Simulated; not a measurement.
# The substitutional impurity Na_Ca in CaO (Fm-3m) at charge 0, part 2 of 2

One charge state (0) of a substitutional impurity in CaO (Fm-3m), run in a cell of 54 host atoms with 1 Ca taken out and 1 Na put in.

Plane-wave PAW DFT, r2SCAN; relaxation and single points of a defect supercell.

So far: Set-up; Relaxation, r2SCAN.

## (3) Single point on the relaxed structure

Level of this step: plane-wave PAW DFT, r2SCAN; single point of a neutral defect supercell on the structure relaxed with r2SCAN; PAW set soft_1.

The relaxed structure is kept and the sampling changed to a 2×2×2 shifted mesh. This run also reports how far each state near the gap is spread, and the spin density at the nuclei.

The sampling is now a 2×2×2 shifted mesh.

The input, q0_M1.point/input.yaml:

```yaml
crystal:
  checkpoint: "../q0_M1.relax.run"
  host: checkpoint
basis:
  ecutwfc: 500
  xc_grid: 2
hamiltonian:
  xc: r2scan
  pseudopotentials: { kind: paw, paw: { folder: soft_1 } }
kpoints:
  mp_grid: { grid: [2, 2, 2], shift: [0.5, 0.5, 0.5] }
magnetization:
  spin_polarized: true
  initial_magnetization: 1
  spin_locking: { lock_magnetization: hard }
scf:
  occupations: { method: fermi_dirac, width: 0.01 }
  max_iter: 80
output:
  forces: true
  eigenvalues: true
  charged_corrections:
    epsilon: 3.85
    static_epsilon: 16.67
    defect_position: [0.666667, 0.666667, 0.333333]
  eigenstates: { localisation: true }
  populations: true
  efg: {}
  band_densities: [{ bands: [v1, v1] }, { bands: [c1, c1] }]
  write_density: true
  write_potential: true
  volumetric_format: npy
checkpoint:
  read: "../q0_M1.relax.run"
  write: "../q0_M1.point.run"
  compress: false
  write_wavefunctions: false
  write_every: 100000
```

Launch:

```sh
> dft run input.yaml --threads 8 --pin off --max-ram 15073MiB --backend cpu --events-out ev --progress --plain --runs-dir out
```

Numbers of over 12 decimals in the logs are rounded to 6 here.

The log of the run:

```text
[...]
crystal.checkpoint: the structure is that of <dir>, a `relax` run, at its step 4: its result, under r2scan at a charge of 0 e; 54 atoms read, 0 with a starting moment; crystal.structure_sha256 for this input is
[...]
Crystal: 54 atoms, lattice volume = 744.345 Å³
Basis set: ecut = 500 eV, 18883 PW (Γ), exchange–correlation on 150×150×150 points (8 copies of the dense FFT grid, shifted against one another)
Bands: 270, of which v1, the nominal top of the filled ones, is band 216 counted from 1 (215 counted from 0)
Symmetry: 1 space group operations
[...]
k-points: 4 of 8 (time reversal used)
[...]
Stability of the state it starts from, as read at its close in the collinear treatment: not read, because the mixer in use, unlike msr1, does not test its closes by its own steps (another_mixer); its run was given moments
Starting moments: Σ|m| = 1 μB on 54 of 54 sites; this step starts from the density that it was given
[...]
SCF iter   1: F=—  HF=-64302.614735 eV  |F-HF|=—  |Δ(HF+E_count)|=         —  Δρ=2.42e-3 (↑3.72e-4 ↓2.42e-3)  dr2=1.97e-2  dr2_τ=2.89e-4  dr2_m=9.76e-3  M=1.000 μB ∫|m|=1.219 μB  β_m=1.20  ethr=4.33e-6  ⟨swp⟩=18.0  Hψ=21835  notcnv=0  defer=48
[...]
spin=Collinear: Kerker preconditioning applied to the charge; magnetization (m = ρ↑ − ρ↓) channel mixes plain (no charge-response kernel on spin).
SCF iter   2: F=—  HF=-64302.620388 eV  |F-HF|=—  |Δ(HF+E_count)|=   5.65e-3  Δρ=1.31e-3 (↑8.83e-4 ↓1.31e-3)  dr2=1.57e-2  dr2_τ=8.96e-5  dr2_m=4.16e-4  M=1.000 μB ∫|m|=1.217 μB  β_m=1.20  ethr=4.33e-6  ⟨swp⟩=2.4  Hψ=3741  notcnv=0  defer=292  κ⁻¹=1.0e0(r=1)
[...]
SCF iter  11: F=-64302.624517 eV  HF=-64302.624517 eV  |F-HF|=2.32e-8  |Δ(HF+E_count)|=   9.42e-8  Δρ=1.07e-6 (↑1.02e-6 ↓1.07e-6)  dr2=1.42e-8  dr2_τ=6.02e-10  dr2_m=3.07e-10  M=1.000 μB ∫|m|=1.213 μB  ethr=1.78e-11  ⟨swp⟩=7.0  Hψ=9936  notcnv=0
SCF 1 converged in 11 iterations: F = -64302.624517 eV  dr2 = 1.42e-8
[...]
this state was not tested for a lower state beside it, because the mixer in use, unlike msr1, does not test its closes by its own steps (another_mixer; see scf.mixing.algorithm and scf.lower_state_search)
SCF converged after 11 iterations
Magnetization: 1.0000 μB (216.0000 up, 215.0000 down)
Absolute magnetization: 1.2136 μB (∫|ρ↑−ρ↓|, with the PAW one-centre terms)
[...]
Per-site moments (μB) at R_I (Å): [(-0.00136504, 0.954923), (0.036478, 0.986950), (-0.00104576, 0.986950), [... 51 left out ...]
Free energy (F): -64302.624517 eV
[...]
Internal energy: -64302.619552 eV  (E = F + TS)
E sigma→0 (E₀):  -64302.622034 eV
Entropy (-TS):   -0.004965 eV (-0.092 meV/atom)
Fermi energy:    7.086206 (↑ 9.422899, ↓ 7.081955) eV
[...]
--- Forces (eV/Å), atoms counted from 1 ---
  atom   1  Ca    -0.00200056     0.00838799    -0.00621659
  atom   2  O     -0.00236555    -0.00258751     0.01306761
  [... 18 atoms left out ...]
  atom  21  Ca    -0.00262342     0.01423439    -0.00617148
  [... 6 atoms left out ...]
  atom  28  O      0.01831656    -0.00345608     0.02450685
  [... 3 atoms left out ...]
  atom  32  O      0.01440745    -0.01255507     0.01037050
  atom  33  Ca     0.00847740     0.01603257    -0.02543508
  atom  34  O     -0.00774128    -0.01971089    -0.00196862
  atom  35  Ca     0.00145448    -0.00151973    -0.03265929
  [... 8 atoms left out ...]
  atom  44  O      0.01380908     0.01238851     0.01351404
  [... 1 atom left out ...]
  atom  46  O     -0.02054269    -0.01113303    -0.01326905
  [... 3 atoms left out ...]
  atom  50  O     -0.00683677    -0.01635481    -0.02528715
  atom  51  Na    -0.00238526     0.00596663     0.00147114
  [... 3 atoms left out ...]
  max |Σ_I F_I| component: 3.69e-2 eV/Å
--- PAW observables at the nuclei: V_zz in 10²¹ V/m², potentials from the cell's mean, atoms counted from 1 ---
  [... 40 lines on atoms farther from the defect left out ...]
  atom  21  Ca V_zz =    -0.411491   η = 0.4344   by run symmetry: allowed
            electrostatic potential = -2216.501206 V   contact ρ = 41613.982484 e/Å³   contact ρ_s (e/Å³): all electrons -0.040804, valence -0.041945
  [... 12 lines on atoms farther from the defect left out ...]
  atom  28  O  V_zz =    -0.942243   η = 0.8753   by run symmetry: allowed
[...]
atom  32  O  V_zz =    -0.883891   η = 0.8332   by run symmetry: allowed
[...]
atom  33  Ca V_zz =    -0.384986   η = 0.3629   by run symmetry: allowed
[...]
atom  34  O  V_zz =    -0.891615   η = 0.8330   by run symmetry: allowed
[...]
atom  35  Ca V_zz =    -0.428992   η = 0.4968   by run symmetry: allowed
[...]
atom  44  O  V_zz =    -0.891776   η = 0.8497   by run symmetry: allowed
[...]
atom  46  O  V_zz =    -0.859449   η = 0.8294   by run symmetry: allowed
[...]
atom  50  O  V_zz =    -0.943332   η = 0.8714   by run symmetry: allowed
[...]
atom  51  Na V_zz =    -0.022564   η = 0.8351   by run symmetry: allowed
[...]
--- Band table (eV; the first three rows and the last of 8) ---
[...]
[... further k-points left out ...]
--- Löwdin populations: 54 sites ---
  site symbol       q [e]    m [muB]
     0     Ca      8.3339    -0.0020
     1      O      7.3483     0.0384
  [... 18 atoms left out ...]
    20     Ca      8.3309    -0.0017
  [... 6 atoms left out ...]
    27      O      7.3275     0.0711
  [... 3 atoms left out ...]
    31      O      7.3300     0.0664
    32     Ca      8.3306    -0.0018
    33      O      7.3299     0.0669
    34     Ca      8.3306    -0.0017
  [... 8 atoms left out ...]
    43      O      7.3297     0.0672
  [... 1 atom left out ...]
    45      O      7.3308     0.0650
  [... 3 atoms left out ...]
    49      O      7.3276     0.0709
    50     Na      8.3248    -0.0042
  [... 3 atoms left out ...]
  spilling = 0.017796 (of n_electrons = 431.000000)
--- Band densities, each state counted as filled ---
  window                                       electrons  max residual (eV)  cut levels
  bands: [v1, v1]                    1.000000 + 1.000000             2.2e-5           0
  bands: [c1, c1]                    1.000000 + 1.000000             1.1e-4           0
```

Wall time 4.1 min (8 threads of Arm Neoverse N1, shared host); peak memory 8.7 GiB; 28 min of CPU time.

The column dr2 measures how far the density is from self-consistency, as an energy; F and HF (Harris–Foulkes) agree once it is small.

Under r2SCAN at a 2×2×2 shifted mesh the largest force component on this structure is 0.04 eV/Å.

States next to the filling edge at the first k-point, on the run's own zero (eigenstates.tsv). The participation number counts the atoms that a state is spread over, of 54; bands count from 0.

```tsv
spin	band	energy (eV)	occupation	participation	largest share on	share
down	208	6.852	1.00	20.9	O32	0.09
down	209	6.854	1.00	20.2	O50	0.10
down	210	6.888	1.00	21.2	O32	0.06
down	211	6.907	1.00	16.5	O32	0.12
down	212	6.911	1.00	16.0	O28	0.14
down	213	6.993	1.00	28.9	O50	0.05
down	214	7.175	0.00	26.5	O32	0.06
down	215	7.178	0.00	26.0	O28	0.07
down	216	12.000	0.00	43.8	Ca5	0.03
down	217	12.017	0.00	43.6	Ca9	0.03
down	218	12.019	0.00	43.7	Ca3	0.03
up	210	6.782	1.00	20.5	O28	0.08
up	211	6.795	1.00	15.9	O28	0.14
up	212	6.796	1.00	15.9	O46	0.13
up	213	6.955	1.00	30.1	O50	0.04
up	214	7.068	1.00	29.4	O28	0.04
up	215	7.070	1.00	29.4	O32	0.04
up	216	12.002	0.00	43.8	Ca5	0.03
up	217	12.018	0.00	43.6	Ca9	0.03
up	218	12.020	0.00	43.7	Ca3	0.03
up	219	12.511	0.00	42.6	Ca11	0.04
up	220	12.513	0.00	42.8	Ca11	0.04
```

Valence electrons by atom (Löwdin), nearest atoms first, with the excess over far atoms of the same element, which can also hold differences between inequivalent host sites (the log counts sites from 0):

```tsv
atom	distance from the centre (Å)	electrons	excess
Na51	0.00	8.325	-
O32	2.47	7.330	-0.017
O34	2.48	7.330	-0.017
O28	2.48	7.327	-0.019
O46	2.48	7.331	-0.016
O44	2.48	7.330	-0.017
O50	2.48	7.328	-0.019
Ca35	3.35	8.331	-0.004
```

The largest moments in the atoms' spheres: O6 0.07, O28 0.07, O50 0.07, O44 0.06, O34 0.06, O32 0.06 μB.

Contact couplings A = (2/3) μ0 ge μB gN μN ρs / (2S h), for each element's most abundant magnetic isotope:

```tsv
atom	isotope	distance from the centre (Å)	contact spin density (e/Å³)	A (MHz)
Na51	23Na	0.00	-0.0381	-6.7
O6	17O	7.19	0.0671	-6.0
O28	17O	2.48	0.0588	-5.3
O50	17O	2.48	0.0586	-5.3
O44	17O	2.48	0.0555	-5.0
O34	17O	2.48	0.0553	-5.0
O32	17O	2.47	0.0548	-4.9
O46	17O	2.48	0.0537	-4.8
O12	17O	5.36	0.0357	-3.2
O18	17O	5.36	0.0356	-3.2
```

Spin density in the ac plane at fractional y = 0.667, through the centre, with atoms of Ca and Na within 0.45 Å of it.

Ten even steps from '_' (-6.63 × 1e-4 e/Å³) to '@' (0.63 × 1e-4 e/Å³), each cell a mean:
```
..--==************----==**##********==::--**##**++++****::
====****##########**++**######%%%%##**++==**############**
**********######******########%%@@##++++++**######%%%%##**
++**##********##**++****########%%##++==++**############**
++**####******##********############++====##%%##########**
****########******++**############**++++++##%%%%########**
++**##********++==--==********####**====++**##########**==
::==****++++**++::____==**++++++****--..::++**********++::
::==**##********++..--####**++++++++--..--++##**********==
++**##############****@@@@******##**++++++**############**
**##########%%##**++++**##**++**%%##++==++******####%%##**
****####**######**==++++**++++++####++====**##******####**
****%%%%##########++++**####**++******====##%%%%****####**
****##%%%%########**++**######****####**++**%%%%##**####**
==++**********++++====++++++****##%%%%####************++==
..--++========++--....--++==--==++%%++__==##++==--==++==..
::--++++++==++++++--::==**++====++**##--++%%##++====++++::
**********######**++++**##****####****##%%%%##**####****++
**##########%%%%##****####****%%@@##++++**##******##%%**++
==**##########%%##****####******%%##++==++****++++******++
++++##############******####********++====**##**++++****++
****##############******############**++++**####****##%%**
==**##****######++==++**##########**++--==**********##@@##
__::****++++****==::::==**********++--....++**++==++**++::
```
Columns run along a (10.2 Å), rows up along c (10.2 Å). Atoms in or near the plane, at fractional coordinates: Ca at (0.00, 0.00), Ca at (0.00, 0.33), Ca at (0.00, 0.67), Ca at (0.33, 0.00), Ca at (0.34, 0.33), Ca at (0.34, 0.66), Ca at (0.67, 0.00), Na at (0.67, 0.33), Ca at (0.67, 0.66).

Electrostatic potential energy in the ac plane at fractional y = 0.667, through the centre, with atoms of Ca and Na within 0.45 Å of it. With pseudopotentials it is smooth inside the atoms' cores, unlike the true potential.

Ten even steps from '_' (-59 eV) to '@' (12 eV), each cell a mean:
```
__..++%%@@@@@@%%++..__::**%%@@@@@@##==..__--##@@@@@@@@**::
++++**%%@@@@@@@@%%**====##%%@@@@@@@@%%**==++##@@@@@@@@@@##
%%%%%%@@@@@@@@@@@@@@%%%%%%@@@@@@@@@@@@@@%%%%%%@@@@@@@@@@@@
@@@@@@@@@@@@@@@@@@@@@@@@@@@@@@@@@@@@@@@@@@@@@@@@@@@@@@@@@@
@@@@@@@@@@@@@@@@@@@@@@@@@@@@@@@@@@@@@@@@@@@@@@@@@@@@@@@@@@
%%@@@@@@@@@@@@%%####%%@@@@@@@@@@%%####%%@@@@@@@@@@@@%%####
--**%%@@@@@@%%**--::==##@@@@@@@@%%++::--**%%@@@@@@@@##==::
__::**@@@@@@@@##::____--##@@@@@@%%++____..++%%@@@@@@##--__
__..++%%@@@@@@%%++..__..**%%@@@@@@##--____--##@@@@@@@@**::
++==**%%@@@@@@@@%%**====**%%@@@@@@@@##++==++##@@@@@@@@@@##
%%%%%%@@@@@@@@@@@@@@%%%%%%@@@@@@@@@@@@@@%%%%%%@@@@@@@@@@@@
@@@@@@@@@@@@@@@@@@@@@@@@@@@@@@@@@@@@@@@@@@@@@@@@@@@@@@@@@@
@@@@@@@@@@@@@@@@@@@@@@@@@@@@@@@@@@@@@@@@@@@@@@@@@@@@@@@@@@
%%@@@@@@@@@@@@%%####%%@@@@@@@@@@@@@@%%@@@@@@@@@@@@@@%%####
--##@@@@@@@@%%**--::==##@@@@@@@@@@**----##@@@@@@@@@@**--::
__::##@@@@@@@@##::____--##@@@@@@@@**____..##@@@@@@@@##--__
__..++%%@@@@@@%%++..__..**%%@@@@@@@@++____++@@@@@@@@%%**::
++==**%%@@@@@@@@%%**====**%%@@@@@@@@@@##**##@@@@@@@@@@@@##
%%%%%%@@@@@@@@@@@@@@%%%%%%@@@@@@@@@@@@@@@@@@@@@@@@@@@@@@@@
@@@@@@@@@@@@@@@@@@@@@@@@@@@@@@@@@@@@@@@@@@@@@@@@@@@@@@@@@@
@@@@@@@@@@@@@@@@@@@@@@@@@@@@@@@@@@@@@@@@@@@@@@@@@@@@@@@@@@
%%@@@@@@@@@@%%######%%@@@@@@@@@@%%##**##%%@@@@@@@@@@%%****
--**%%@@@@@@%%**--::==##@@@@@@@@%%==::::++%%@@@@@@@@**--..
__::##@@@@@@@@**::____--%%@@@@@@%%++..____++%%@@@@@@##--__
```
Columns run along a (10.2 Å; values clipped at the 3rd and 97th percentile), rows up along c (10.2 Å). Atoms in or near the plane, at fractional coordinates: Ca at (0.00, 0.00), Ca at (0.00, 0.33), Ca at (0.00, 0.67), Ca at (0.33, 0.00), Ca at (0.34, 0.33), Ca at (0.34, 0.66), Ca at (0.67, 0.00), Na at (0.67, 0.33), Ca at (0.67, 0.66).

Valence density in the ac plane at fractional y = 0.667, through the centre, with atoms of Ca and Na within 0.45 Å of it. It is the smooth field of the valence electrons, not physical close to the nuclei.

Ten steps, logarithmic in the rise over the least value, from '_' (0 e/Å³) to '@' (20 e/Å³), each cell a mean:
```
##**++::______..==**##**==..______::++####++--______..==**
==++==::________..==++++--..________::==++==--..______..--
..::..______________..::..____________....::..____________
__________________________________________________________
__________________________________________________________
::__________..::----..__________..----::..__________::----
++==..______..==****++--________::++****==..______..--++**
##**==..____..--**####++::______..++####**==..______--++##
##**++::______..==**##**==..______--++####++--______..==**
++++==::________..==++++==..________::==++++--..______..--
..::::..____________..::::____________..::::..____________
__________________________________________________________
__________________________________________________________
::__________..::----::____________......__________..::----
++--..______..==****++--__________==####--________..--++**
##**--______..--**####**--________==%%@@%%--________--**##
##**++::______..==**##**==..______..++%%@@++..______..==**
++++==::________..--++++--..________..--++--..________..--
..::....____________..::..________________________________
__________________________________________________________
__________________________________..__________________..__
::..________..::----..__________..--==--..________..::----
**==..______..==****++--________::++****++::______..--++**
##**--..____..--**####++::______..++######==::______--**##
```
Columns run along a (10.2 Å), rows up along c (10.2 Å). Atoms in or near the plane, at fractional coordinates: Ca at (0.00, 0.00), Ca at (0.00, 0.33), Ca at (0.00, 0.67), Ca at (0.33, 0.00), Ca at (0.34, 0.33), Ca at (0.34, 0.66), Ca at (0.67, 0.00), Na at (0.67, 0.33), Ca at (0.67, 0.66).

From the caveats of place-levels on the r2SCAN run of this state at a 2×2×2 shifted mesh, each cut to its opening words:

- charge 0 (1 μB): its alignment with the host at atomic sites is doubtful: the cell is too small to show whether the defect's potential has decayed: take a larger one
- charge 0 (1 μB): flagged: stability check not made

## (4) Results

| Property | Result |
| --- | --- |
| charge | 0 |
| total moment | 1.00 μB, locked in the input |
| energy gained in the first finished relaxation of this state as set up | 0.79 eV, from the randomly displaced start |
| largest displacement from the ideal sites | 0.08 Å |
| neighbours of Na51 | O 2.47, O 2.48, O 2.48, O 2.48, O 2.48, O 2.48 Å |
| move of Na51 off its site | 0.00 Å |
| states at the filling edge | filled in part |
| largest moment in an atom's sphere | 0.07 μB on O6; 2 others come within a tenth of that |

What this shows: At charge 0 the cell relaxes by 0.79 eV from its start (a figure that depends in part on that start) in its first finished relaxation; after the last one (r2SCAN) atoms stand up to 0.08 Å from the ideal sites. place-levels (r2SCAN) holds charge 0 at 1 μB, and puts (+1/0) at 0.00 eV (with band filling) and (0/−1) at 0.04 eV above the valence top, with a gap of 4.20 eV. The energy fell by 0.786 eV from the randomly displaced start; against the sites as typed, O50 ends farthest off, by 0.08 Å, once the mean shift is taken out. Under r2SCAN at a 2×2×2 shifted mesh, some levels at the filling edge are filled in part, under a smearing of 0.01 eV. Under r2SCAN the spin or a carrier reads as spread out; as far as it is, those hyperfine couplings shrink as the cell grows and aren't those of a centre alone. Limits: r2SCAN makes the gap too small and tends to spread out bound carriers.

[Logs are printed without paths, hosts, clocks, repeated set-up lines and the standing remarks that a program may print on its own settings, such as how far it seeks lower states.]

[Hosts, paths, dates, database ids (printed as entryN), source tags and the programs' standing remarks are cut or masked in the printed files.]

[A defect's name tells the site on which it was built; relaxed atoms can leave that site.]

[For some hosts the program warned that the k-mesh of the response run may be too coarse for force constants and the static dielectric constant; such warnings are not shown here.]
